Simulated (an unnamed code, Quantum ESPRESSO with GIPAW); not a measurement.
# K3YF6: reducing one 19F shielding tensor by hand

A GIPAW calculation (PBEsol, plane-wave PAW, Quantum ESPRESSO with GIPAW in a patched development version; no macroscopic shape term) gives this shielding tensor, in ppm and Cartesian axes, for one F site of K3YF6 (atom 5; bound to YK5; site symmetry 4mm):

```
    135.34        0.00        0.00
      0.00      135.34        0.00
      0.00        0.00      392.37
```

The cell is the Fm-3m form of a database entry, atoms relaxed, static and at 0 K.

Reference lines, from the same functional and files: 19F: δ = (92.8 − σ) / 1.248, zero at CFCl3, fitted to 11 measured values, from BaF2, BaLiF3, CdF2, InF3, KF, LiF, MgF2, NaF and YF3 and others, with a scatter of 7.9 ppm r.m.s. (this compound left out) (CaF2, LaF3 and ScF3 fall off this line, as semilocal functionals put their cations' empty d or f shells too low, and are left out), on σ without the shape term. Kinds of site that fitted badly were split off after the misses were seen, so the scatter is that of the points kept.

**Task.** Find the isotropic shielding, the principal values, span and skew, and the reduced anisotropy and asymmetry, and turn them into shifts.

1. The isotropic value is a third of the trace: (135.34 + 135.34 + 392.37) / 3 = 221.0 ppm.

2. Line positions depend to first order on the symmetric part alone, (σ + σᵀ)/2, which here differs from the tensor by rounding at most. Less the isotropic value it is

```
    -85.68        0.00        0.00
      0.00      -85.68        0.00
      0.00        0.00      171.35
```

3. For this traceless matrix D, let p = tr(D²)/6 = 7340 and q = det(D)/2 = 628909. With φ = arccos(q / p^(3/2)) / 3 = 0.00°, the eigenvalues are 2√p cos(φ + 120°·m): 171.4, -85.7 and -85.7. So σ11 = 135.3, σ22 = 135.3 and σ33 = 392.4 ppm.

4. Span Ω = σ33 − σ11 = 257.0 ppm. Skew κ = 3(σ_iso − σ22)/Ω = 1.00.

5. In the Haeberlen order, zz is the value farthest from σ_iso (392.4), yy the nearest (135.3). The reduced anisotropy is σ_zz − σ_iso = 171.4 ppm and η = (σ_yy − σ_xx)/(σ_zz − σ_iso) = 0.00. η = 0 and κ = ±1 follow from the axis through the site.

6. On the shift scale δ = (92.8 − σ) / 1.248: δ_iso = -102.7 ppm, δ11 = -34.1, δ22 = -34.1, δ33 = -240.1 ppm. From the shielding alone, a static powder pattern of a rigid site has its edges at δ11 and δ33 and its peak at δ22; dipolar couplings among these abundant spins would blur it. The line's scatter, 7.9 ppm, is the least error to expect on δ_iso. The slope was fitted to isotropic values, so its use on principal values is an assumption.

Wall times in the study that this comes from, which may hold more runs than are used here (PBEsol, K3YF6, 10 atoms, k-mesh 3×3×3, cutoff 55 Ry), all on 4 MPI ranks of Intel Xeon 6975P-C (Granite Rapids), shared host:

| program | run | wall time |
| --- | --- | --- |
| Quantum ESPRESSO's pw.x | SCF | 21 s |
| Quantum ESPRESSO's gipaw.x | NMR shieldings | 2.2 min |

Each time is that of one step. Some steps read the files of earlier runs, which need not all be listed here.

[Banner, clock, file and message-heading lines were taken out of the pw.x and gipaw.x logs.]

[Logs are printed without paths, hosts, clocks, repeated set-up lines and the standing remarks that a program may print on its own settings, such as how far it seeks lower states.]

[Hosts, paths, dates, database ids (printed as entryN), source tags and the programs' standing remarks are cut or masked in the printed files.]

[This study's Quantum ESPRESSO runs used a patched development version (8.0dev).]
